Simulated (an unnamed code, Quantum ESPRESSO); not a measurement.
**KI (Pm-3m): third-order response**

Wanted: vibrational spectra of KI (Pm-3m) from linear and non-linear response.

Main program and level: Quantum ESPRESSO 8.0 development, patched; DFT LDA, scalar-relativistic, plane waves, PseudoDojo norm-conserving pseudopotentials.

## (1) Set-up

The structure is cubic, space group Pm-3m (No. 221). The conventional cell has a = 4.291 Å, b = 4.291 Å, c = 4.291 Å, α = 90.00°, β = 90.00°, γ = 90.00°. Nearest to K lie 8 I at 3.72 Å. I has 8 K at 3.72 Å nearest. Farther neighbours and most contacts between anions are not listed.

## (2) A probe with smearing

Before anything dear is run, a loose run with smearing shows whether this is a metal and how far the cell is from rest.

Input file probe.in:

```
&control
   calculation = 'scf'
   prefix = 'x'
   outdir = './tmp'
   pseudo_dir = './pseudo'
   tprnfor = .true.
   tstress = .true.
   verbosity = 'high'
/
&system
   ibrav = 1
   celldm(1) = 8.10918643
   nat = 2
   ntyp = 2
   ecutwfc = 72.0
   occupations = 'smearing'
   smearing = 'gaussian'
   degauss = 0.01
/
&electrons
   conv_thr = 1.0d-07
   mixing_beta = 0.7
   electron_maxstep = 100
/
ATOMIC_SPECIES
 K      39.0983  K.upf
 I     126.9045  I.upf
ATOMIC_POSITIONS crystal
 K      0.000000000   0.000000000   0.000000000
 I      0.500000000   0.500000000   0.500000000
K_POINTS automatic
 4 4 4 0 0 0
```

Run with:

```sh
> OMP_NUM_THREADS=1 mpirun -n 2 pw.x -nk 2 -in probe.in > probe.out
```

What it wrote:

```text
[banners, grids, parts of the stress and lines that vanish by symmetry left out]
Program PWSCF v.8.0dev
     bravais-lattice index     =            1
     lattice parameter (alat)  =       8.1092  a.u.
[...]
kinetic-energy cutoff     =      72.0000  Ry
     charge density cutoff     =     288.0000  Ry
     scf convergence threshold =      1.0E-07
[...]
Exchange-correlation= SLA-PW-NOGX-NOGC
                           (   1   4   0   0   0   0   0)
[...]
48 Sym. Ops., with inversion, found
[...]
(     0          1          0      )
                  (     0          0          1      )
[...]
(  0.0000000  1.0000000  0.0000000 )
                  (  0.0000000  0.0000000  1.0000000 )
[...]
(     0         -1          0      )
                  (     0          0          1      )
[...]
(     0          0          1      )
                  (     1          0          0      )
[...]
( -1.0000000  0.0000000  0.0000000 )
                  (  0.0000000  1.0000000  0.0000000 )
[...]
number of k points=    10  Gaussian smearing, width (Ry)=  0.0100
[...]
c_bands:  1 eigenvalues not converged
[...]
End of self-consistent calculation
[...]
the Fermi energy is     3.9637 ev
!    total energy              =     -86.08097625 Ry
[...]
convergence has been achieved in   6 iterations
[...]
atom    1 type  1   force =     0.00000000    0.00000000    0.00000000
     atom    2 type  2   force =     0.00000000    0.00000000    0.00000000
[...]
Total force =     0.000000     Total SCF correction =     0.000000
[...]
total   stress  (Ry/bohr**3)                   (kbar)     P=      -16.44
[...]
XML data file, charge density, pseudopotentials, collected wavefunctions

   JOB DONE.
```

The job ended after 4.3 s (2 MPI ranks of Intel Xeon Platinum 8375C at 2.90GHz (Ice Lake), shared host; 8.2 s of CPU time).

This step gave:

```
volume per atom   : 39.51 Å³
pressure          : -1.644 GPa
gap on the k-mesh : 2.977 eV
```

A gap of 3.0 eV opens on this mesh, so the crystal is taken as an insulator; the start stands at -1.6 GPa.

## (3) Relaxing the cell and atoms

The relaxation runs at a cutoff a fifth above that of the response, since stress converges more slowly with the basis than frequencies do. Forces and stress are brought to rest with tight thresholds.

Input file relax.in:

```
&control
   calculation = 'vc-relax'
   prefix = 'x'
   outdir = './tmp'
   pseudo_dir = './pseudo'
   tprnfor = .true.
   tstress = .true.
   forc_conv_thr = 2.0d-05
   etot_conv_thr = 1.0d-07
   nstep = 40
/
&system
   ibrav = 1
   celldm(1) = 8.10918643
   nat = 2
   ntyp = 2
   ecutwfc = 86
   occupations = 'fixed'
   nbnd = 10
/
&electrons
   conv_thr = 1.0d-11
   mixing_beta = 0.7
   electron_maxstep = 100
/
&ions
/
&cell
   press_conv_thr = 0.2
/
ATOMIC_SPECIES
 K      39.0983  K.upf
 I     126.9045  I.upf
ATOMIC_POSITIONS crystal
 K      0.000000000   0.000000000   0.000000000
 I      0.500000000   0.500000000   0.500000000
K_POINTS automatic
 6 6 6 0 0 0
```

Run with:

```sh
> OMP_NUM_THREADS=1 mpirun -n 2 pw.x -nk 2 -in relax.in > relax.out
```

What it wrote:

```text
[banners, grids, parts of the stress and lines that vanish by symmetry left out]
[banner, memory and clock lines left out]
Program PWSCF v.8.0dev

[...]
kinetic-energy cutoff     =      86.0000  Ry
     charge density cutoff     =     344.0000  Ry
     scf convergence threshold =      1.0E-11
[...]
energy convergence thresh.=      1.0E-07
     force convergence thresh. =      2.0E-05
     press convergence thresh. =      2.0E-01
     Exchange-correlation= SLA-PW-NOGX-NOGC
                           (   1   4   0   0   0   0   0)
[...]
48 Sym. Ops., with inversion, found
[...]
number of k points=    20
[...]
c_bands: 1 eigenvalues not converged on the other pools
[...]
End of self-consistent calculation
[...]
highest occupied, lowest unoccupied level (ev):     2.6092    5.5929
!    total energy              =     -86.08173797 Ry
[...]
convergence has been achieved in   9 iterations
[...]
atom    1 type  1   force =     0.00000000    0.00000000    0.00000000
     atom    2 type  2   force =     0.00000000    0.00000000    0.00000000
     Total force =     0.000000     Total SCF correction =     0.000000
[...]
total   stress  (Ry/bohr**3)                   (kbar)     P=      -17.16
[...]
number of bfgs steps    =   0
[...]
CELL_PARAMETERS (alat=  8.10918643)
[...]
ATOMIC_POSITIONS (crystal)
K                0.0000000000        0.0000000000        0.0000000000
I                0.5000000000        0.5000000000        0.5000000000
[...]
New effective cutoffs (rho, wfc):  344.81   86.49
[...]
End of self-consistent calculation
[...]
highest occupied, lowest unoccupied level (ev):     2.6843    5.6894
!    total energy              =     -86.08226673 Ry
[...]
convergence has been achieved in   7 iterations
[...]
atom    1 type  1   force =     0.00000000    0.00000000    0.00000000
     atom    2 type  2   force =     0.00000000    0.00000000    0.00000000
     Total force =     0.000000     Total SCF correction =     0.000000
[...]
total   stress  (Ry/bohr**3)                   (kbar)     P=      -16.27
[...]
number of bfgs steps    =   1
[...]
WARNING: bfgs curvature condition failed, Theta= 0.848
[...]
CELL_PARAMETERS (alat=  8.10918643)
[...]
ATOMIC_POSITIONS (crystal)
K                0.0000000000        0.0000000000        0.0000000000
I                0.5000000000        0.5000000000        0.5000000000
[...]
New effective cutoffs (rho, wfc):  347.85   87.25
[...]
End of self-consistent calculation
[...]
highest occupied, lowest unoccupied level (ev):     2.7990    5.8369
!    total energy              =     -86.08299995 Ry
[...]
convergence has been achieved in   8 iterations
[...]
atom    1 type  1   force =     0.00000000    0.00000000    0.00000000
     atom    2 type  2   force =     0.00000000    0.00000000    0.00000000
     Total force =     0.000000     Total SCF correction =     0.000000
[...]
total   stress  (Ry/bohr**3)                   (kbar)     P=      -14.85
[...]
number of bfgs steps    =   2
[...]
CELL_PARAMETERS (alat=  8.10918643)
[...]
ATOMIC_POSITIONS (crystal)
[...]
New effective cutoffs (rho, wfc):  352.50   88.42
[...]
atom    1 type  1   force =     0.00000000    0.00000000    0.00000000
     atom    2 type  2   force =     0.00000000    0.00000000    0.00000000
     Total force =     0.000000     Total SCF correction =     0.000000
[...]
total   stress  (Ry/bohr**3)                   (kbar)     P=       -8.36
[...]
number of bfgs steps    =   4
[...]
CELL_PARAMETERS (alat=  8.10918643)
[...]
ATOMIC_POSITIONS (crystal)
[...]
New effective cutoffs (rho, wfc):  370.77   93.00
[...]
highest occupied, lowest unoccupied level (ev):     3.6904    6.9971
!    total energy              =     -86.08574808 Ry
[...]
convergence has been achieved in   9 iterations
[...]
atom    1 type  1   force =     0.00000000    0.00000000    0.00000000
     atom    2 type  2   force =     0.00000000    0.00000000    0.00000000
     Total force =     0.000000     Total SCF correction =     0.000000
[...]
total   stress  (Ry/bohr**3)                   (kbar)     P=       -0.71
[...]
number of bfgs steps    =   5
[...]
CELL_PARAMETERS (alat=  8.10918643)
[...]
ATOMIC_POSITIONS (crystal)
[...]
New effective cutoffs (rho, wfc):  371.80   93.26
[...]
highest occupied, lowest unoccupied level (ev):     3.7315    7.0511
!    total energy              =     -86.08575236 Ry
[...]
convergence has been achieved in   7 iterations
[...]
atom    1 type  1   force =     0.00000000    0.00000000    0.00000000
     atom    2 type  2   force =     0.00000000    0.00000000    0.00000000
     Total force =     0.000000     Total SCF correction =     0.000000
[...]
total   stress  (Ry/bohr**3)                   (kbar)     P=        0.07
[...]
number of bfgs steps    =   6
[...]
CELL_PARAMETERS (alat=  8.10918643)
[...]
ATOMIC_POSITIONS (crystal)
[...]
New effective cutoffs (rho, wfc):  371.70   93.23
[...]
End of self-consistent calculation
[...]
highest occupied, lowest unoccupied level (ev):     3.7276    7.0460
!    total energy              =     -86.08575240 Ry
[...]
convergence has been achieved in   5 iterations
[...]
atom    1 type  1   force =     0.00000000    0.00000000    0.00000000
     atom    2 type  2   force =     0.00000000    0.00000000    0.00000000
     Total force =     0.000000     Total SCF correction =     0.000000
[...]
total   stress  (Ry/bohr**3)                   (kbar)     P=       -0.00
[...]
bfgs converged in   8 scf cycles and   7 bfgs steps
[...]
End of BFGS Geometry Optimization
     Final enthalpy           =     -86.0857524042 Ry
     File ./tmp/x.bfgs deleted, as requested
[...]
CELL_PARAMETERS (alat=  8.10918643)
[...]
ATOMIC_POSITIONS (crystal)
K                0.0000000000        0.0000000000        0.0000000000
I                0.5000000000        0.5000000000        0.5000000000
[...]
Final scf calculation at the relaxed structure.
[...]
kinetic-energy cutoff     =      86.0000  Ry
     charge density cutoff     =     344.0000  Ry
     scf convergence threshold =      1.0E-13
[...]
press convergence thresh. =      2.0E-01
     Exchange-correlation= SLA-PW-NOGX-NOGC
                           (   1   4   0   0   0   0   0)
[...]
48 Sym. Ops., with inversion, found
[...]
number of k points=    20
[...]
c_bands:  1 eigenvalues not converged
[...]
End of self-consistent calculation
[...]
highest occupied, lowest unoccupied level (ev):     3.7276    7.0460
!    total energy              =     -86.08573667 Ry
[...]
convergence has been achieved in  10 iterations
[...]
atom    1 type  1   force =     0.00000000    0.00000000    0.00000000
     atom    2 type  2   force =     0.00000000    0.00000000    0.00000000
     Total force =     0.000000     Total SCF correction =     0.000000
[...]
total   stress  (Ry/bohr**3)                   (kbar)     P=       -0.03
[...]
XML data file, charge density, pseudopotentials, collected wavefunctions
```

Wall time 69 s (2 MPI ranks).

The steps of the relaxation:

| step | energy less that of the first step (eV) | largest force (eV/Å) | pressure (GPa) | volume (Å³) |
| --- | --- | --- | --- | --- |
| 1 | 0.0000 | 0.0000 | -1.72 | 79.02 |
| 2 | -0.0072 | 0.0000 | -1.63 | 78.33 |
| 3 | -0.0172 | 0.0000 | -1.48 | 77.30 |
| 4 | -0.0302 | 0.0000 | -1.25 | 75.78 |
| 5 | -0.0449 | 0.0000 | -0.84 | 73.53 |
| 6 | -0.0546 | 0.0000 | -0.07 | 70.25 |
| 7 | -0.0546 | 0.0000 | 0.01 | 69.96 |
| 8 | -0.0546 | 0.0000 | 0.00 | 69.99 |
| 9 | -0.0544 | 0.0000 | 0.00 | 69.99 |

| conventional cell, symmetrised | before | after | change |
| --- | --- | --- | --- |
| a (Å) | 4.291 | 4.121 | -4.0 % |
| b (Å) | 4.291 | 4.121 | -4.0 % |
| c (Å) | 4.291 | 4.121 | -4.0 % |
| volume (Å³/atom) | 39.51 | 34.99 | -11.4 % |

The relaxed structure:

```
K I
1.0
     4.12100    0.00000    0.00000
     0.00000    4.12100    0.00000
     0.00000    0.00000    4.12100
K I
1 1
Direct
  0.00000 0.00000 0.00000
  0.50000 0.50000 0.50000
```

The last row of the table of steps is pw.x's closing run on a basis chosen anew for the final cell, so its energy can jump.

Numbers from this step:

```
volume per atom   : 34.99 Å³
pressure          : -0.003000 GPa
gap on the k-mesh : 3.318 eV
```

The volume changes by -11.4 % from the cell with which this run began.

## (4) Ground state

The response is built on this ground state, so it is converged far tighter than an energy would need. With a gap, occupations are fixed, which also allows the response to an electric field.

Input file scf.in:

```
&control
   calculation = 'scf'
   prefix = 'x'
   outdir = './tmp'
   pseudo_dir = './pseudo'
   tprnfor = .true.
   tstress = .true.
/
&system
   ibrav = 1
   celldm(1) = 7.78756813
   nat = 2
   ntyp = 2
   ecutwfc = 72.0
   occupations = 'fixed'
   nbnd = 10
/
&electrons
   conv_thr = 1.0d-12
   mixing_beta = 0.7
   electron_maxstep = 100
/
ATOMIC_SPECIES
 K      39.0983  K.upf
 I     126.9045  I.upf
ATOMIC_POSITIONS crystal
 K      0.000000000   0.000000000   0.000000000
 I      0.500000000   0.500000000   0.500000000
K_POINTS automatic
 6 6 6 0 0 0
```

Run with:

```sh
> OMP_NUM_THREADS=1 mpirun -n 2 pw.x -nk 2 -in scf.in > scf.out
```

What it wrote:

```text
[banners, grids, parts of the stress and lines that vanish by symmetry left out]
[banner, memory and clock lines left out]
Program PWSCF v.8.0dev

[...]
kinetic-energy cutoff     =      72.0000  Ry
     charge density cutoff     =     288.0000  Ry
     scf convergence threshold =      1.0E-12
[...]
Exchange-correlation= SLA-PW-NOGX-NOGC
                           (   1   4   0   0   0   0   0)
[...]
48 Sym. Ops., with inversion, found
[...]
number of k points=    20
[...]
End of self-consistent calculation
[...]
highest occupied, lowest unoccupied level (ev):     3.7276    7.0461
!    total energy              =     -86.08570374 Ry
[...]
convergence has been achieved in   9 iterations
[...]
atom    1 type  1   force =     0.00000000    0.00000000    0.00000000
     atom    2 type  2   force =     0.00000000    0.00000000    0.00000000
     Total force =     0.000000     Total SCF correction =     0.000000
[...]
total   stress  (Ry/bohr**3)                   (kbar)     P=       -0.04
[...]
XML data file, charge density, pseudopotentials, collected wavefunctions
```

It took 8.8 s on 2 MPI ranks.

Read from the output:

```
pressure          : -0.004 GPa
gap on the k-mesh : 3.319 eV
```

The cell stands at -0.004 GPa, close enough for phonons.

(Continued in part 2 of 3.)

[Host names and launcher messages were left out of these logs when they were recorded.]

[Logs are printed without paths, hosts, clocks, repeated set-up lines and the standing remarks that a program may print on its own settings, such as how far it seeks lower states.]

[Hosts, paths, dates, database ids (printed as entryN), source tags and the programs' standing remarks are cut or masked in the printed files.]
